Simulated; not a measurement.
# Charge state +1 of Zn_i (6-fold void) in ZnS (F-43m)

Aim: the structure, spin and electronic states of Zn_i (6-fold void) in ZnS (F-43m) with charge +1. The model is a cell of 54 host atoms with 1 Zn put in.

Method: plane-wave PAW DFT, r2SCAN; relaxation and single points of a defect supercell at fixed charge in a uniform background.

## 1. The structure

The cell holds 55 atoms: 28 Zn and 27 S. Its edges and angles: a = 11.435 Å, b = 11.435 Å, c = 11.435 Å, α = 60.0°, β = 60.0°, γ = 60.0°. It derives from ZnS (space group F-43m). Nearest the centre at fractional (0.125, 0.292, 0.792): Zn55 at 0.00 Å, Zn7 at 2.23 Å, S6 at 2.23 Å, Zn29 at 2.23 Å, S42 at 2.23 Å, S4 at 2.23 Å, Zn11 at 2.23 Å, S48 at 3.50 Å. The cell carries charge +1.

The host's dielectric constants go in as inputs: 6.09 for the electrons alone, 9.21 with the ions, computed on the host (DFPT, PBEsol, on the r2SCAN cell), and a cell off the functional's own equilibrium shifts the ionic part.

The cell's shortest repeat is 11.4 Å.

The total moment is held at 1 μB.

## 2. Relaxation, r2SCAN

Random displacements of about 0.05 Å break the site symmetry at the start, so that the relaxation can reach a distorted minimum if there is one. Forces are taken at one point at (¼, ¼, ¼). The cell holds 1 electron fewer than the neutral one, with a uniform background that keeps it neutral on the whole. The electron count is odd, so at least one spin is unpaired; this run locks the moment at 1 μB.

The input, qp1_M1.relax/input.yaml:

```yaml
crystal:
  lattice:
    - [0.0, 8.08548368, 8.08548368]
    - [8.08548368, 0.0, 8.08548368]
    - [8.08548368, 8.08548368, 0.0]
  atoms:
    - { symbol: Zn, position: [0.0, 0.0, 0.0] }
    - { symbol: S, position: [0.25, 0.25, 0.25] }
    - { symbol: Zn, position: [0.0, 0.0, 0.33333333] }
    - { symbol: S, position: [0.25, 0.25, 0.58333333] }
    - { symbol: Zn, position: [0.0, 0.0, 0.66666667] }
    - { symbol: S, position: [0.25, 0.25, 0.91666667] }
    - { symbol: Zn, position: [0.0, 0.33333333, 0.0] }
    - { symbol: S, position: [0.25, 0.58333333, 0.25] }
    - { symbol: Zn, position: [0.0, 0.33333333, 0.33333333] }
    - { symbol: S, position: [0.25, 0.58333333, 0.58333333] }
    - { symbol: Zn, position: [0.0, 0.33333333, 0.66666667] }
    - { symbol: S, position: [0.25, 0.58333333, 0.91666667] }
    - { symbol: Zn, position: [0.0, 0.66666667, 0.0] }
    - { symbol: S, position: [0.25, 0.91666667, 0.25] }
    - { symbol: Zn, position: [0.0, 0.66666667, 0.33333333] }
    - { symbol: S, position: [0.25, 0.91666667, 0.58333333] }
    - { symbol: Zn, position: [0.0, 0.66666667, 0.66666667] }
    - { symbol: S, position: [0.25, 0.91666667, 0.91666667] }
    - { symbol: Zn, position: [0.33333333, 0.0, 0.0] }
    - { symbol: S, position: [0.58333333, 0.25, 0.25] }
    - { symbol: Zn, position: [0.33333333, 0.0, 0.33333333] }
    - { symbol: S, position: [0.58333333, 0.25, 0.58333333] }
    - { symbol: Zn, position: [0.33333333, 0.0, 0.66666667] }
    - { symbol: S, position: [0.58333333, 0.25, 0.91666667] }
    - { symbol: Zn, position: [0.33333333, 0.33333333, 0.0] }
    - { symbol: S, position: [0.58333333, 0.58333333, 0.25] }
    - { symbol: Zn, position: [0.33333333, 0.33333333, 0.33333333] }
    - { symbol: S, position: [0.58333333, 0.58333333, 0.58333333] }
    - { symbol: Zn, position: [0.33333333, 0.33333333, 0.66666667] }
    - { symbol: S, position: [0.58333333, 0.58333333, 0.91666667] }
    - { symbol: Zn, position: [0.33333333, 0.66666667, 0.0] }
    - { symbol: S, position: [0.58333333, 0.91666667, 0.25] }
    - { symbol: Zn, position: [0.33333333, 0.66666667, 0.33333333] }
    - { symbol: S, position: [0.58333333, 0.91666667, 0.58333333] }
    - { symbol: Zn, position: [0.33333333, 0.66666667, 0.66666667] }
    - { symbol: S, position: [0.58333333, 0.91666667, 0.91666667] }
    - { symbol: Zn, position: [0.66666667, 0.0, 0.0] }
    - { symbol: S, position: [0.91666667, 0.25, 0.25] }
    - { symbol: Zn, position: [0.66666667, 0.0, 0.33333333] }
    - { symbol: S, position: [0.91666667, 0.25, 0.58333333] }
    - { symbol: Zn, position: [0.66666667, 0.0, 0.66666667] }
    - { symbol: S, position: [0.91666667, 0.25, 0.91666667] }
    - { symbol: Zn, position: [0.66666667, 0.33333333, 0.0] }
    - { symbol: S, position: [0.91666667, 0.58333333, 0.25] }
    - { symbol: Zn, position: [0.66666667, 0.33333333, 0.33333333] }
    - { symbol: S, position: [0.91666667, 0.58333333, 0.58333333] }
    - { symbol: Zn, position: [0.66666667, 0.33333333, 0.66666667] }
    - { symbol: S, position: [0.91666667, 0.58333333, 0.91666667] }
    - { symbol: Zn, position: [0.66666667, 0.66666667, 0.0] }
    - { symbol: S, position: [0.91666667, 0.91666667, 0.25] }
    - { symbol: Zn, position: [0.66666667, 0.66666667, 0.33333333] }
    - { symbol: S, position: [0.91666667, 0.91666667, 0.58333333] }
    - { symbol: Zn, position: [0.66666667, 0.66666667, 0.66666667] }
    - { symbol: S, position: [0.91666667, 0.91666667, 0.91666667] }
    - { symbol: Zn, position: [0.125, 0.291667, 0.791667] }
  host:
    repeats: [3, 3, 3]
    atoms:
      - { symbol: Zn, position: [0.0, 0.0, 0.0] }
      - { symbol: S, position: [0.75, 0.75, 0.75] }
total_charge: 1
basis:
  ecutwfc: 500
  xc_grid: 2
hamiltonian:
  xc: r2scan
  pseudopotentials: { kind: paw, paw: { folder: soft_1 } }
kpoints:
  mp_grid: { grid: [1, 1, 1], shift: [0.25, 0.25, 0.25] }
magnetization:
  spin_polarized: true
  initial_magnetization: 1
  spin_locking: { lock_magnetization: hard }
scf:
  occupations: { method: fixed }
  max_iter: 100
output:
  forces: true
  charged_corrections:
    epsilon: 6.09
    static_epsilon: 9.21
    defect_position: [0.125, 0.291667, 0.791667]
relax:
  f_tol: 0.02
  max_steps: 80
  random_displacement: { amplitude: 0.05, seed: 1256 }
checkpoint:
  write: "../qp1_M1.relax.run"
  compress: false
  write_wavefunctions: true
  write_every: 100000
```

The run is started by

```sh
$ dft run input.yaml --threads 8 --pin off --max-ram 15073MiB --backend cpu --events-out ev --progress --plain --runs-dir out
```

Numbers of over 12 decimals in the logs are rounded to 6 here.

The log of the run:

```text
[... repeated set-up lines and file paths are left out, and long positions are rounded to six places ...]
Warning: This run holds its total moment fixed (magnetization.spin_locking.lock_magnetization: hard) and mixes its density by anderson or broyden (scf.mixing.algorithm, typed or taken by auto). [...]
Engine: dft, aarch64-unknown-linux-gnu
Pseudopotentials: kind: paw
Pseudopotential: Zn, paw, valence charge 12, recommended cutoff 500 eV (meta_gga), soft_1/Zn.paw
Pseudopotential: S, paw, valence charge 6, recommended cutoff 500 eV (meta_gga), soft_1/S.paw
Functional definition: r2SCAN
  parameter k0 = 0.174
  parameter k1 = 0.065
  parameter a1 = 4.9479
  exchange = r2scan_x(k0 = k0, k1 = k1, a1 = a1)
  correlation = r2scan_c
Crystal: 55 atoms, lattice volume = 1057.178 Å³
Basis set: ecut = 500 eV, 26813 PW (Γ), exchange–correlation on 180×180×180 points (8 copies of the dense FFT grid, shifted against one another)
Bands: 304, of which v1, the nominal top of the filled ones, is band 249 counted from 1 (248 counted from 0)
Symmetry: 1 space group operations
k-points: 1
Non-local potential: Zn, projectors of the file, l = 0: 2, l = 1: 2, l = 2: 3, l = 3: 1
Non-local potential: S, projectors of the file, l = 0: 2, l = 1: 2, l = 2: 1
PAW form: soft (Blöchl's): semilocal exchange-correlation on the pseudo side does not see the compensation charge
PAW frozen core: Zn, regenerated for the run's functional (the file was generated under x = pbe(κ = 0.804, μ = 0.219515), c = pbe(β = 0.066725))
PAW frozen core: S, regenerated for the run's functional (the file was generated under x = pbe(κ = 0.804, μ = 0.219515), c = pbe(β = 0.066725))
PAW one-centre angular grid: Zn, 590 points (default); XC on 160 Gauss nodes
PAW one-centre angular grid: S, 302 points (default); XC on 160 Gauss nodes
Initial density: superposition of atomic densities (chi_scale 0.1, normalization cell, long waves kept (reshape's long-wave potential 0.16 eV rms))
Starting moments: Σ|m| = 1 μB on 55 of 55 sites
Initial wavefunctions: pseudopotential atomic-orbital guess
Functional: x = r2scan, c = r2scan; τ floored in thin density (d = 2e-4 eV/Å³)
SCF iter   1: F=—  HF=-117630.978963 eV  |F-HF|=—  |Δ(HF+E_count)|=         —  Δρ=3.15e-2 (↑2.97e-2 ↓3.15e-2)  dr2=2.20e1  dr2_τ=1.12e-1  dr2_m=4.84e-2  M=1.000 μB ∫|m|=1.024 μB  β_m=1.20  ethr=3.10e-3  ⟨swp⟩=6.0  Hψ=2276  notcnv=0  defer=106
preconditioner: auto → Resta (q_TF=auto, 2.406 Å⁻¹)  ε∞=5.4  [insulator: Δε(μ)=0.952 eV  Ē_g=12.170 eV  n_scr=258 (ndim 8)  ℏωp=25.5 eV  f_vac=0.000  ε∞_Penn≈5.4]
spin=Collinear: Resta preconditioning applied to the charge; magnetization (m = ρ↑ − ρ↓) channel mixes plain (no charge-response kernel on spin).
SCF iter   2: F=—  HF=-117628.260939 eV  |F-HF|=—  |Δ(HF+E_count)|=    2.72e0  Δρ=1.68e-2 (↑1.68e-2 ↓1.67e-2)  dr2=7.89e0  dr2_τ=1.39e-2  dr2_m=2.95e-3  M=1.000 μB ∫|m|=1.122 μB  β_m=1.20  ethr=3.10e-3  ⟨swp⟩=2.5  Hψ=1086  notcnv=0  defer=105  κ⁻¹=1.0e0(r=1)
SCF iter   3: F=—  HF=-117627.864254 eV  |F-HF|=—  |Δ(HF+E_count)|=   3.97e-1  Δρ=6.19e-3 (↑6.06e-3 ↓6.19e-3)  dr2=1.49e0  dr2_τ=3.57e-3  dr2_m=4.93e-3  M=1.000 μB ∫|m|=1.160 μB  β_m=1.20  ethr=1.59e-3  ⟨swp⟩=3.0  Hψ=974  notcnv=0  defer=107  κ⁻¹=3.0e-2(r=2)
SCF iter   4: F=—  HF=-117627.846592 eV  |F-HF|=—  |Δ(HF+E_count)|=   1.77e-2  Δρ=2.52e-3 (↑2.28e-3 ↓2.52e-3)  dr2=1.63e-1  dr2_τ=9.58e-4  dr2_m=6.78e-3  M=1.000 μB ∫|m|=1.133 μB  β_m=1.20  ethr=2.99e-4  ⟨swp⟩=3.0  Hψ=1140  notcnv=0  defer=107  κ⁻¹=1.1e-2(r=3)
SCF iter   5: F=—  HF=-117627.918143 eV  |F-HF|=—  |Δ(HF+E_count)|=   7.16e-2  Δρ=1.77e-3 (↑1.77e-3 ↓1.74e-3)  dr2=7.90e-2  dr2_τ=2.96e-4  dr2_m=1.69e-4  M=1.000 μB ∫|m|=1.132 μB  β_m=1.20  ethr=3.28e-5  ⟨swp⟩=3.0  Hψ=992  notcnv=0  defer=107  κ⁻¹=1.8e-3(r=4)
SCF iter   6: F=—  HF=-117627.922397 eV  |F-HF|=—  |Δ(HF+E_count)|=   4.25e-3  Δρ=5.26e-4 (↑4.82e-4 ↓5.26e-4)  dr2=8.10e-3  dr2_τ=4.53e-5  dr2_m=1.50e-4  M=1.000 μB ∫|m|=1.136 μB  β_m=1.20  ethr=1.59e-5  ⟨swp⟩=3.0  Hψ=982  notcnv=0  defer=107  κ⁻¹=6.4e-4(r=5)
SCF iter   7: F=—  HF=-117627.920928 eV  |F-HF|=—  |Δ(HF+E_count)|=   1.47e-3  Δρ=2.77e-4 (↑2.75e-4 ↓2.77e-4)  dr2=2.13e-3  dr2_τ=1.32e-5  dr2_m=4.53e-6  M=1.000 μB ∫|m|=1.136 μB  β_m=1.20  ethr=1.63e-6  ⟨swp⟩=2.0  Hψ=833  notcnv=0  defer=107  κ⁻¹=3.3e-5(r=6)
SCF iter   8: F=—  HF=-117627.923934 eV  |F-HF|=—  |Δ(HF+E_count)|=   3.01e-3  Δρ=1.27e-4 (↑1.22e-4 ↓1.27e-4)  dr2=4.07e-4  dr2_τ=1.92e-6  dr2_m=9.13e-6  M=1.000 μB ∫|m|=1.136 μB  β_m=1.20  ethr=4.29e-7  ⟨swp⟩=2.0  Hψ=1007  notcnv=0  defer=107  κ⁻¹=9.2e-6(r=7)
SCF iter   9: F=—  HF=-117627.924640 eV  |F-HF|=—  |Δ(HF+E_count)|=   7.06e-4  Δρ=1.26e-4 (↑1.26e-4 ↓1.22e-4)  dr2=3.94e-4  dr2_τ=9.21e-7  dr2_m=1.71e-6  M=1.000 μB ∫|m|=1.137 μB  β_m=1.20  ethr=8.18e-8  ⟨swp⟩=2.0  Hψ=967  notcnv=0  defer=107  κ⁻¹=2.9e-6(r=8)
SCF iter  10: F=—  HF=-117627.924485 eV  |F-HF|=—  |Δ(HF+E_count)|=   1.54e-4  Δρ=6.75e-5 (↑6.25e-5 ↓6.75e-5)  dr2=1.27e-4  dr2_τ=2.89e-7  dr2_m=3.58e-7  M=1.000 μB ∫|m|=1.136 μB  β_m=1.20  ethr=7.93e-8  ⟨swp⟩=1.5  Hψ=507  notcnv=0  defer=107  κ⁻¹=1.8e-6(r=8)
SCF iter  11: F=—  HF=-117627.924352 eV  |F-HF|=—  |Δ(HF+E_count)|=   1.34e-4  Δρ=1.66e-5 (↑1.66e-5 ↓1.66e-5)  dr2=7.68e-6  dr2_τ=3.17e-8  dr2_m=4.84e-8  M=1.000 μB ∫|m|=1.136 μB  β_m=1.20  ethr=2.56e-8  ⟨swp⟩=2.0  Hψ=890  notcnv=0  defer=107  κ⁻¹=1.5e-6(r=8)
SCF iter  12: F=-117627.924361 eV  HF=-117627.924351 eV  |F-HF|=9.88e-6  |Δ(HF+E_count)|=   3.10e-7  Δρ=1.44e-5 (↑1.44e-5 ↓1.37e-5)  dr2=2.37e-6  dr2_τ=1.26e-8  dr2_m=2.57e-8  M=1.000 μB ∫|m|=1.136 μB  ethr=1.55e-9  ⟨swp⟩=4.0  Hψ=2093  notcnv=0
SCF 1 converged in 12 iterations: F = -117627.924361 eV  dr2 = 2.37e-6
  greatest PAW one-centre occupation: 0.984 electrons in one spin orbital (limit 2), on the Zn atom at site 10 (counted from 0), in its partial waves of l = 2
relax step   1: F+E_penalty+E_count = -117627.92436130 eV  Δ(F+E_penalty+E_count) = +0.000e0 eV  max|allowed force component| = 3.604e0 eV/Å  Δτ_max = 0.0000 Å  (12 SCF iters, dr2 threshold 1.00e-5 eV, accepted)
[... the SCF cycles and remarks between the steps are left out from here to the last step ...]
relax step   2: F+E_penalty+E_count = -117629.51636559 eV  Δ(F+E_penalty+E_count) = -1.592e0 eV  max|allowed force component| = 1.901e0 eV/Å  Δτ_max = 0.1147 Å  (8 SCF iters, dr2 threshold 1.00e-4 eV, accepted)
relax step   3: F+E_penalty+E_count = -117630.18686530 eV  Δ(F+E_penalty+E_count) = -6.705e-1 eV  max|allowed force component| = 3.020e-1 eV/Å  Δτ_max = 0.1525 Å  (8 SCF iters, dr2 threshold 1.00e-4 eV, accepted)
[...]
SCF iter   4: F=—  HF=-117630.414387 eV  |F-HF|=—  |Δ(HF+E_count)|=   1.20e-4  Δρ=4.85e-5 (↑4.17e-5 ↓4.85e-5)  dr2=6.14e-5  dr2_τ=2.79e-7  dr2_m=2.26e-6  M=1.000 μB ∫|m|=1.131 μB  β_m=1.20  ethr=1.14e-7  ⟨swp⟩=2.5  Hψ=978  notcnv=0  defer=107  κ⁻¹=3.2e-3(r=3)
SCF iter   5: F=—  HF=-117630.415091 eV  |F-HF|=—  |Δ(HF+E_count)|=   7.04e-4  Δρ=2.05e-5 (↑2.05e-5 ↓1.91e-5)  dr2=1.93e-5  dr2_τ=3.68e-8  dr2_m=2.89e-7  M=1.000 μB ∫|m|=1.131 μB  β_m=1.20  ethr=1.24e-8  ⟨swp⟩=2.5  Hψ=977  notcnv=0  defer=102  κ⁻¹=1.5e-3(r=4)
SCF iter   6: F=—  HF=-117630.415095 eV  |F-HF|=—  |Δ(HF+E_count)|=   3.62e-6  Δρ=1.34e-5 (↑1.34e-5 ↓1.03e-5)  dr2=6.97e-6  dr2_τ=1.91e-8  dr2_m=1.27e-7  M=1.000 μB ∫|m|=1.131 μB  β_m=1.20  ethr=3.89e-9  ⟨swp⟩=2.0  Hψ=913  notcnv=0  defer=102  κ⁻¹=2.6e-4(r=5)
SCF iter   7: F=—  HF=-117630.415097 eV  |F-HF|=—  |Δ(HF+E_count)|=   2.59e-6  Δρ=3.44e-6 (↑3.44e-6 ↓3.29e-6)  dr2=5.00e-7  dr2_τ=3.59e-9  dr2_m=2.80e-8  M=1.000 μB ∫|m|=1.131 μB  β_m=1.20  ethr=1.40e-9  ⟨swp⟩=3.0  Hψ=1005  notcnv=0  defer=102  κ⁻¹=5.2e-5(r=6)
SCF iter   8: F=—  HF=-117630.415098 eV  |F-HF|=—  |Δ(HF+E_count)|=   2.10e-7  Δρ=2.10e-6 (↑2.08e-6 ↓2.10e-6)  dr2=2.22e-7  dr2_τ=1.04e-9  dr2_m=5.71e-10  M=1.000 μB ∫|m|=1.131 μB  β_m=1.20  ethr=1.01e-10  ⟨swp⟩=3.0  Hψ=1222  notcnv=0  defer=102  κ⁻¹=8.9e-6(r=7)
SCF iter   9: F=—  HF=-117630.415098 eV  |F-HF|=—  |Δ(HF+E_count)|=   1.32e-7  Δρ=9.83e-7 (↑9.83e-7 ↓9.82e-7)  dr2=4.37e-8  dr2_τ=2.10e-10  dr2_m=6.34e-10  M=1.000 μB ∫|m|=1.131 μB  β_m=1.20  ethr=2.01e-11  ⟨swp⟩=4.0  Hψ=2053  notcnv=0  κ⁻¹=2.8e-6(r=8)
SCF iter  10: F=-117630.415098 eV  HF=-117630.415098 eV  |F-HF|=3.42e-9  |Δ(HF+E_count)|=   3.13e-8  Δρ=6.15e-7 (↑6.15e-7 ↓5.22e-7)  dr2=1.52e-8  dr2_τ=4.37e-11  dr2_m=1.43e-10  M=1.000 μB ∫|m|=1.131 μB  ethr=8.79e-12  ⟨swp⟩=3.5  Hψ=1610  notcnv=0
SCF 14 converged in 10 iterations: F = -117630.415098 eV  dr2 = 1.52e-8
relax step  14: F+E_penalty+E_count = -117630.41509782 eV  Δ(F+E_penalty+E_count) = -1.599e-4 eV  max|allowed force component| = 3.661e-3 eV/Å  Δτ_max = 0.0251 Å  (10 SCF iters, accepted)
NSCF: frozen V_eff on 1 k-points
the band table was solved once a step of the walk had ended and its energy, with any forces and stress, was formed, with the checks that follow a solve (2647 applications of the Hamiltonian). They found nothing against the state; [...]
iter 1 solved again at ethr=3.06e-12 eV; its pass at ethr=3.10e-3 eV (dr2=1.52e-8 eV) is discarded
SCF iter   1: F=—  HF=-117630.415098 eV  |F-HF|=—  |Δ(HF+E_count)|=         —  Δρ=6.17e-7 (↑6.17e-7 ↓5.23e-7)  dr2=1.52e-8  dr2_τ=4.37e-11  dr2_m=1.44e-10  M=1.000 μB ∫|m|=1.131 μB  β_m=1.20  ethr=3.06e-12  ⟨swp⟩=2.5  Hψ=2186  notcnv=0
SCF iter   2: F=-117630.415098 eV  HF=-117630.415098 eV  |F-HF|=1.94e-9  |Δ(HF+E_count)|=   2.72e-9  Δρ=4.59e-7 (↑4.59e-7 ↓4.37e-7)  dr2=1.00e-8  dr2_τ=2.26e-11  dr2_m=8.98e-12  M=1.000 μB ∫|m|=1.131 μB  ethr=3.06e-12  ⟨swp⟩=3.0  Hψ=1331  notcnv=0
SCF 15 converged in 2 iterations: F = -117630.415098 eV  dr2 = 1.00e-8
NSCF: frozen V_eff on 1 k-points
the band table was solved once a step of the walk had ended and its energy, with any forces and stress, was formed, with the checks that follow a solve (1845 applications of the Hamiltonian). They found nothing against the state; [...]
SCF converged after 2 iterations
Stability not checked: this state was not tested for a lower state beside it, because the mixer in use, unlike msr1, does not test its closes by its own steps (another_mixer; see scf.mixing.algorithm and scf.lower_state_search)
Magnetization: 1.0000 μB (249.0000 up, 248.0000 down)
Absolute magnetization: 1.1482 μB (∫|ρ↑−ρ↓|, with the PAW one-centre terms)
Spin contamination: 0.0028 ħ² per cell (⟨S²⟩ above its minimum at these occupations)
Per-site moments (μB) at R_I (Å): [(0.00436493, 0.955630), (0.00415543, 0.956289), (0.000226804, 0.952741), [... 52 left out ...]
Free energy (F): -117630.415098 eV
Harris-Foulkes:  -117630.415098 eV  (|F-HF|=1.94e-9)
Internal energy: -117630.415098 eV  (E = F + TS)
E sigma→0 (E₀):  -117630.415098 eV
Fermi energy:    7.626930 (↑ 7.626930, ↓ 5.754933) eV
--- Per-component energies (eV) ---
  E_band       = 52.397321
  E_kinetic    = 6950.859662
  E_local      = -63408.696778  (includes V_loc(G=0)·N_el)
  E_nonlocal   = 24062.516068
  E_hartree    = 24291.962653
  E_xc         = -4221.636806
  E_vxc        = -3836.927135  (∫ρ·V_xc dr)
  E_paw        = -70314.212727  (= ΣΔE_a)
  E_vpaw       = -12485.221925  (= ΣTr[D̂ρ^β])
  E_aug_tail   = 0.001967  (compensation charges beyond the density's cutoff)
  E_vtau       = 185.941106  (kinetic-family band-sum trace: ∫τ·v_τ [+ j·A + Jᵃ·Aᵃ] dr)
  E_ewald      = -34983.132162
  E_core_change = -8.076974  (= ΣΔE_core)
  E_smearing   = -0.000000  (= −TS)
  E_closure    = 0.000000  (closes the sum)
  E_deformation_potential = 12.137880  (in the stress; not in F)
  Σ components = -117630.415098   (vs F -117630.415098, Δ=0.00e0)
--- Forces (eV/Å), atoms counted from 1 ---
  atom   1  Zn     0.00143979    -0.00186830    -0.00101199
  atom   2  S     -0.00012827     0.00169105     0.00086210
  [... 1 atom left out ...]
  atom   4  S     -0.00324404    -0.00179123     0.00302593
  [... 1 atom left out ...]
  atom   6  S      0.00108410     0.00189979     0.00117573
  atom   7  Zn     0.00115398    -0.00130031    -0.00022492
  [... 2 atoms left out ...]
  atom  10  S     -0.00276766     0.00175922    -0.00287318
  atom  11  Zn     0.00280409     0.00114871     0.00211890
  [... 5 atoms left out ...]
  atom  17  Zn    -0.00367771     0.00198142    -0.00363936
  [... 11 atoms left out ...]
  atom  29  Zn    -0.00078029    -0.00063272     0.00118091
  [... 12 atoms left out ...]
  atom  42  S      0.00304757    -0.00210371    -0.00316151
  [... 5 atoms left out ...]
  atom  48  S     -0.00320831     0.00169311    -0.00288805
  [... 6 atoms left out ...]
  atom  55  Zn     0.00243914    -0.00276517     0.00210708
  max |Σ_I F_I| component: 1.31e-3 eV/Å
--- Charged-cell corrections in eV (Makov–Payne, q = +1.000 e, ε = 9.210) ---
  F (periodic)     = -117630.415098  (uncorrected; the corrections below are reported, never added to it)
  E_corr1          = +0.221642  (monopole, q²α_M/2εL)
  F Makov-Payne    = -117630.193456  (F + E_corr1; no measured alignment; for a localised charge, not one spread in a band: unchecked)
  no potential alignment in this run, which stands beside a crystal: run the host's input off dft write-host-input, and read the two finished runs by dft place-levels (neither reads a slab, a wire or a sheet, whose cell leaves a vacuum)
--- Band table (eV) ---
  k-point 0 ↑: bands = ["-7.9424", "-7.5456", "-7.3756", "-7.3445", [... 296 left out ...] "12.9384", "12.9676", "13.0930", "13.1027"]
  k-point 0 ↓: bands = ["-7.9137", "-7.5188", "-7.3535", "-7.3163", [... 296 left out ...] "12.9816", "12.9914", "13.1055", "13.1166"]
--- Relaxed structure (14 steps of the walk, 12 accepted, 0 SCFs on fresh bases) ---
  F+E_penalty+E_count = -117630.41509782 eV   max|allowed force component| = 3.661e-3 eV/Å
  atoms:
    - { symbol: Zn, position: [0.001498, -0.004354, 0.001198] }
    - { symbol: S, position: [0.251735, 0.248122, 0.250217] }
    [... 1 atom left out ...]
    - { symbol: S, position: [0.253297, 0.248145, 0.582522] }
    [... 1 atom left out ...]
    - { symbol: S, position: [0.251128, 0.248380, 0.917409] }
    - { symbol: Zn, position: [-0.013063, 0.328662, 0.026433] }
    [... 2 atoms left out ...]
    - { symbol: S, position: [0.256976, 0.581555, 0.580404] }
    - { symbol: Zn, position: [-0.008781, 0.331877, 0.657395] }
    [... 5 atoms left out ...]
    - { symbol: Zn, position: [-0.000225, 0.665574, 0.666025] }
    [... 11 atoms left out ...]
    - { symbol: Zn, position: [0.360096, 0.328717, 0.653193] }
    [... 12 atoms left out ...]
    - { symbol: S, position: [0.916289, 0.248150, 0.919544] }
    [... 5 atoms left out ...]
    - { symbol: S, position: [0.914162, 0.581520, 0.923245] }
    [... 6 atoms left out ...]
    - { symbol: Zn, position: [0.095204, 0.390194, 0.761545] }
```

Run time: 7.5 min. Hardware: 8 threads of Arm Neoverse V2, shared host; peak memory 5.1 GiB; 58 min of CPU time.

(Continued in part 2 of 2.)

[Logs are printed without paths, hosts, clocks, repeated set-up lines and the standing remarks that a program may print on its own settings, such as how far it seeks lower states.]

[Hosts, paths, dates, database ids (printed as entryN), source tags and the programs' standing remarks are cut or masked in the printed files.]

[A defect's name tells the site on which it was built; relaxed atoms can leave that site.]

[For some hosts the program warned that the k-mesh of the response run may be too coarse for force constants and the static dielectric constant; such warnings are not shown here.]
